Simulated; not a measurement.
Computed results, one entry a study. Some values are withheld and marked by numbers in brackets.

**Bands by layer and vacuum level of trilayer H-MoTe2**

The cell holds 9 atoms: 6 Te and 3 Mo. Cell: a = 3.518 Å, b = 3.518 Å, c = 32.579 Å, α = 90.0°, β = 90.0°, γ = 120.0°. It derives from Te2Mo. How the cell was made: sheets cut from a layered crystal; 3 sheets; fields of 0 to 0.4 V/Å follow.; then relaxed. Regions: L1, 1 atom (1 Te); L2, 1 atom (1 Mo); L3, 1 atom (1 Te); mid, 1 atom (1 Mo); rest, 5 atoms (4 Te and 1 Mo). Vacuum lies along c.

```xyz
9
Lattice="3.5182 0.0000 0.0000 -1.7591 3.0469 0.0000 0.0000 0.0000 32.5788" Properties=species:S:1:pos:R:3
Te    1.7591    1.0156   24.6673
Mo    0.0000    2.0312   22.8846
Te    1.7591    1.0156   21.0977
Te    0.0000    2.0312   18.0712
Mo    1.7591    1.0156   16.2894
Te    0.0000    2.0312   14.5076
Te    1.7591    1.0156   11.4810
Mo    0.0000    2.0312    9.6942
Te    1.7591    1.0156    7.9115
```

```
method                                                                       : DFT, PBEsol, plane-wave PAW, default files, scalar-relativistic
program                                                                      : unnamed code
settings of one run                                                          : cutoff 420 eV, 12×12×1 k-mesh, Fermi-Dirac occupations, smearing width 0.02 eV, photon energies (21.2, 100, 150, 1486.7, 5414.7) eV, gaussian fwhm 0.35 eV, lorentzian fwhm at zero 0.05 eV, sample temperature 20 K, light unpolarised, analyser angle 60 deg from the beam (unpolarised) or the polarisation (linear), emission gaussian fwhm 0.3 eV, emission angle 30 deg from the normal, DOS method Gaussian, spectral half width 0.05 eV, supercell matrix ([1, 0, 0], [0, 1, 0], [0, 0, 1]), primitive lattice ([3.5182, 0.0, 0.0], [-1.7591, 3.046851, 0.0], [0.0, 0.0, 32.578789]) Å, paw, PAW set soft 2
cost                                                                         : 7 runs, 4.8 min in all on 4 threads of Intel Xeon Platinum 8375C at 2.90GHz (Ice Lake), shared host (the runs of this entry)
notes                                                                        : The program’s warnings: xc potential rough in thin density. Spin–orbit coupling is left out, which matters for the heavy atoms here. The affinity uses the Kohn–Sham gap, which is too small, so the true affinity is lower and the true ionisation potential usually higher.
ionisation potential                                                         : [2]
electron affinity (Kohn–Sham)                                                : [1]
Mo 4d centre of the filled part above −10 eV, from the plotted curve, middle : -2.60 eV
```

Fill in the bracketed values.

[1] electron affinity (Kohn–Sham) (Te2Mo): 4.03 eV. The valence top of trilayer H-MoTe2 lies 4.41 eV below the vacuum and the lowest empty level 4.03 eV.
[2] ionisation potential (Te2Mo): 4.41 eV. The valence top of trilayer H-MoTe2 lies 4.41 eV below the vacuum and the lowest empty level 4.03 eV.

[Logs are printed without paths, hosts, clocks, repeated set-up lines and the standing remarks that a program may print on its own settings, such as how far it seeks lower states.]

[Hosts, paths, dates, database ids (printed as entryN), source tags and the programs' standing remarks are cut or masked in the printed files.]

[Maps of the electrostatic potential energy from the program leave out the sawtooth potential of an applied field or a dipole correction, so their vacuum need not be flat; work functions include it.]
